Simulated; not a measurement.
# NbC (Niobocarbide, Fm-3m): modes against biaxial strain in the (111) plane, part 2 of 2

Wanted: the shifts of the zone-centre modes of NbC (Niobocarbide, Fm-3m) with strain.

DFT PBEsol, scalar-relativistic, plane waves, PAW; PAW set soft_1.

So far, highest optical mode at the zone centre (no LO-TO term) (cm⁻¹): step 4 (zone-centre response at rest) 545; step 6 (strain 4 %) 494.

## 7. A member of the series: biaxial strain of -4 % in the (111) plane (continued)

Step by step:

```
step  energy less that of the first step (eV)  largest force component (eV/Å)  pressure (GPa)  volume (Å³)
   1                                   0.0000                          0.0000           21.83        20.75
   2                                  -0.0013                          0.0000           17.08        21.00
   3                                  -0.0023                          0.0000           18.78        20.91
   4                                  -0.0023                          0.0000           18.81        20.91
  5*                                  -0.0024                          0.0000           18.82        20.91
   6                                  -0.0024                          0.0000           18.81        20.91
  7*                                  -0.0024                          0.0000           18.81        20.91
```

Relaxation steps marked * repeat the geometry before them on a plane-wave basis chosen anew for their cell, so energy and pressure can jump there.

The run keeps the 12 symmetry operations that it works with, so distortions that break them were not tested.

```
conventional cell, symmetrised  before  after  change
                         a (Å)   3.021  3.021  +0.0 %
                         b (Å)   3.021  3.021  +0.0 %
                         c (Å)   7.878  7.938  +0.8 %
              volume (Å³/atom)   10.37  10.45  +0.8 %
```

The relaxed structure:

```cif
data_structure
_symmetry_space_group_name_H-M 'P 1'
_symmetry_Int_Tables_number 1
_cell_length_a 3.1690
_cell_length_b 3.1690
_cell_length_c 3.1690
_cell_angle_alpha 56.924
_cell_angle_beta 56.924
_cell_angle_gamma 56.924
_cell_volume 20.91
loop_
_atom_site_label
_atom_site_type_symbol
_atom_site_fract_x
_atom_site_fract_y
_atom_site_fract_z
_atom_site_occupancy
C1 C 0.50000 0.50000 0.50000 1
Nb2 Nb 0.00000 0.00000 0.00000 1
```

Numbers from this step:

```
pressure        : 18.81 GPa
volume per atom : 10.45 Å³
```

The forces vanish by symmetry.

The cell grew by 0.8 % in volume.

## 8. Zone-centre modes of the member: biaxial strain of -4 % in the (111) plane

The zone-centre modes follow for biaxial strain of -4 % in the (111) plane.

File input.yaml:

```yaml
crystal:
  lattice:
    - [0.103767594, 2.2396542019, 2.2396542019]
    - [2.2396542019, 0.103767594, 2.2396542019]
    - [2.2396542019, 2.2396542019, 0.103767594]
  atoms:
    - { symbol: C, position: [0.5, 0.5, 0.5] }
    - { symbol: Nb, position: [0.0, 0.0, 0.0] }
kpoints:
  mp_grid: { grid: [16, 16, 16] }
hamiltonian:
  xc: pbesol
  pseudopotentials: { kind: paw, paw: { folder: soft_1 }, xc_functional: pbe }
scf:
  occupations: { method: methfessel_paxton, width: 0.2 }
output:
  eigenvalues: true
phonons:
  method: dfpt
```

Launch:

```console
dft run input.yaml --threads 4 --pin off --max-ram 10240MiB --backend cpu --events-out ev --progress --plain --runs-dir out
```

Wall time 21 s (4 threads of Arm Neoverse V2, shared host); peak memory 1.1 GiB; 78 s of CPU time.

Numbers from this step:

* sum-rule residual before enforcement: 8.22e-5 eV/Å²
* highest optical mode at the zone centre (no LO-TO term): 594.6 cm⁻¹
* lowest optical zone-centre mode: 591.5 cm⁻¹

Patterns of degenerate modes are one choice out of their space. The modes at Γ (shares of kinetic energy by element, %):

```
mode  frequency (cm⁻¹)  symmetry  C %  Nb %
   1               0.0  acoustic   11    89
   2               0.0  acoustic   11    89
   3               0.0  acoustic   11    89
   4             591.5       A2u   89    11
   5             594.6        Eu   89    11
   6             594.6        Eu   89    11
```

The lowest optical mode is real, 592 cm⁻¹, and the highest lies at 594.6 cm⁻¹.

For the highest optical mode at the zone centre (no LO-TO term), step 4 gave 545 cm⁻¹; this run, with strain -4 %, gives 595 cm⁻¹ (+9 %).

## 9. The series together

The members are set side by side, also those not shown above.

Stress is positive in compression; energies are extrapolated to zero smearing, and E0 is that at rest; the edges not held and the atoms are relaxed in each cell; all runs use 16×16×16 k points and Methfessel-Paxton smearing of 0.2 eV. State of the crystal along the series:

```
strain (%)  in-plane stress (GPa)  free strain along [111] (%)  E - E0 (meV/atom)
        -4                  28.21                        2.996              73.91
        -3                  20.52                        2.211              40.69
        -2                  13.21                        1.462              17.69
        -1                  6.375                       0.7265              4.327
         0               0.007286                            0                  0
         1                 -5.925                      -0.7155              4.124
         2                 -11.45                       -1.422              16.15
         3                 -16.61                       -2.115               35.6
         4                  -21.4                       -2.799              62.05
```

Optical modes are counted from below at rest and tracked from member to member by their patterns, and modes that stay within 0.3 cm⁻¹ of each other stand once; labels, where given, are those at rest; the edges not held and the atoms are relaxed in each cell; all runs use 16×16×16 k points and Methfessel-Paxton smearing of 0.2 eV. Optical modes along the series:

```
strain (%)  optical mode 1 T1u, doublet (cm⁻¹)  optical mode 2 T1u, singlet (cm⁻¹)
        -4                               594.6                               591.5
        -3                               584.2                               579.2
        -2                               572.2                               568.2
        -1                               559.1                                 557
         0                               545.1                               545.1
         1                               530.2                               532.6
         2                               514.1                               519.5
         3                                 497                               506.3
         4                               479.4                               493.8
```

Value and slope at zero strain of a cubic (a lower polynomial where under five rows exist) through the rows within 2 % of rest. Slopes at rest:

```
                       mode  frequency (cm⁻¹)  shift per percent of strain (cm⁻¹)  shift per GPa of compressive stress (cm⁻¹)
optical mode 1 T1u, doublet             545.1                               -14.4                                        2.34
optical mode 2 T1u, singlet             545.1                              -12.21                                        1.99
```

## 10. What came out

```yaml
members: 9
highest_optical_mode_at_the_zone_centre_no_lo_to_term_at_rest: 545.1 cm⁻¹
biaxial_modulus_in_the_111_plane: 614 GPa
optical_mode_1_t1u_doublet_shift_per_percent: -14.40 cm⁻¹
optical_mode_2_t1u_singlet_shift_per_percent: -12.21 cm⁻¹
```

What this shows: The stress changes by 6.14 GPa for each percent, a biaxial modulus of 614 GPa in the (111) plane. For each percent the free edge responds with -0.72 %. The strain lowers the symmetry: the level at 545.1 cm⁻¹ splits, into 594.6 and 591.5 cm⁻¹ at -4 %. The fastest shift in the table of slopes is -14.4 cm⁻¹ for each percent (optical mode 1 T1u, doublet), or 2.3 cm⁻¹ for each GPa of compressive stress. For small strain, the measured shift of a line that Raman or infrared light can see, divided by its slope, estimates the stress, if the state of stress is of this kind. These are harmonic frequencies at zero temperature: anharmonic shifts, linewidths and thermal expansion are left out. With no gap, or one that is small against the smearing, the frequencies hang on the k mesh and the smearing, most of all near Kohn anomalies. The runs are without spin polarisation, although the cell has an odd electron count. The PAW files were made for PBE; the program adapts parts of them to the functional of the run, but their partial waves stay those of PBE, an approximation that was not tested in this session. Only the zone centre was solved, so an instability at another wavevector cannot show here.

[Logs are printed without paths, hosts, clocks, repeated set-up lines and the standing remarks that a program may print on its own settings, such as how far it seeks lower states.]

[Hosts, paths, dates, database ids (printed as entryN), source tags and the programs' standing remarks are cut or masked in the printed files.]
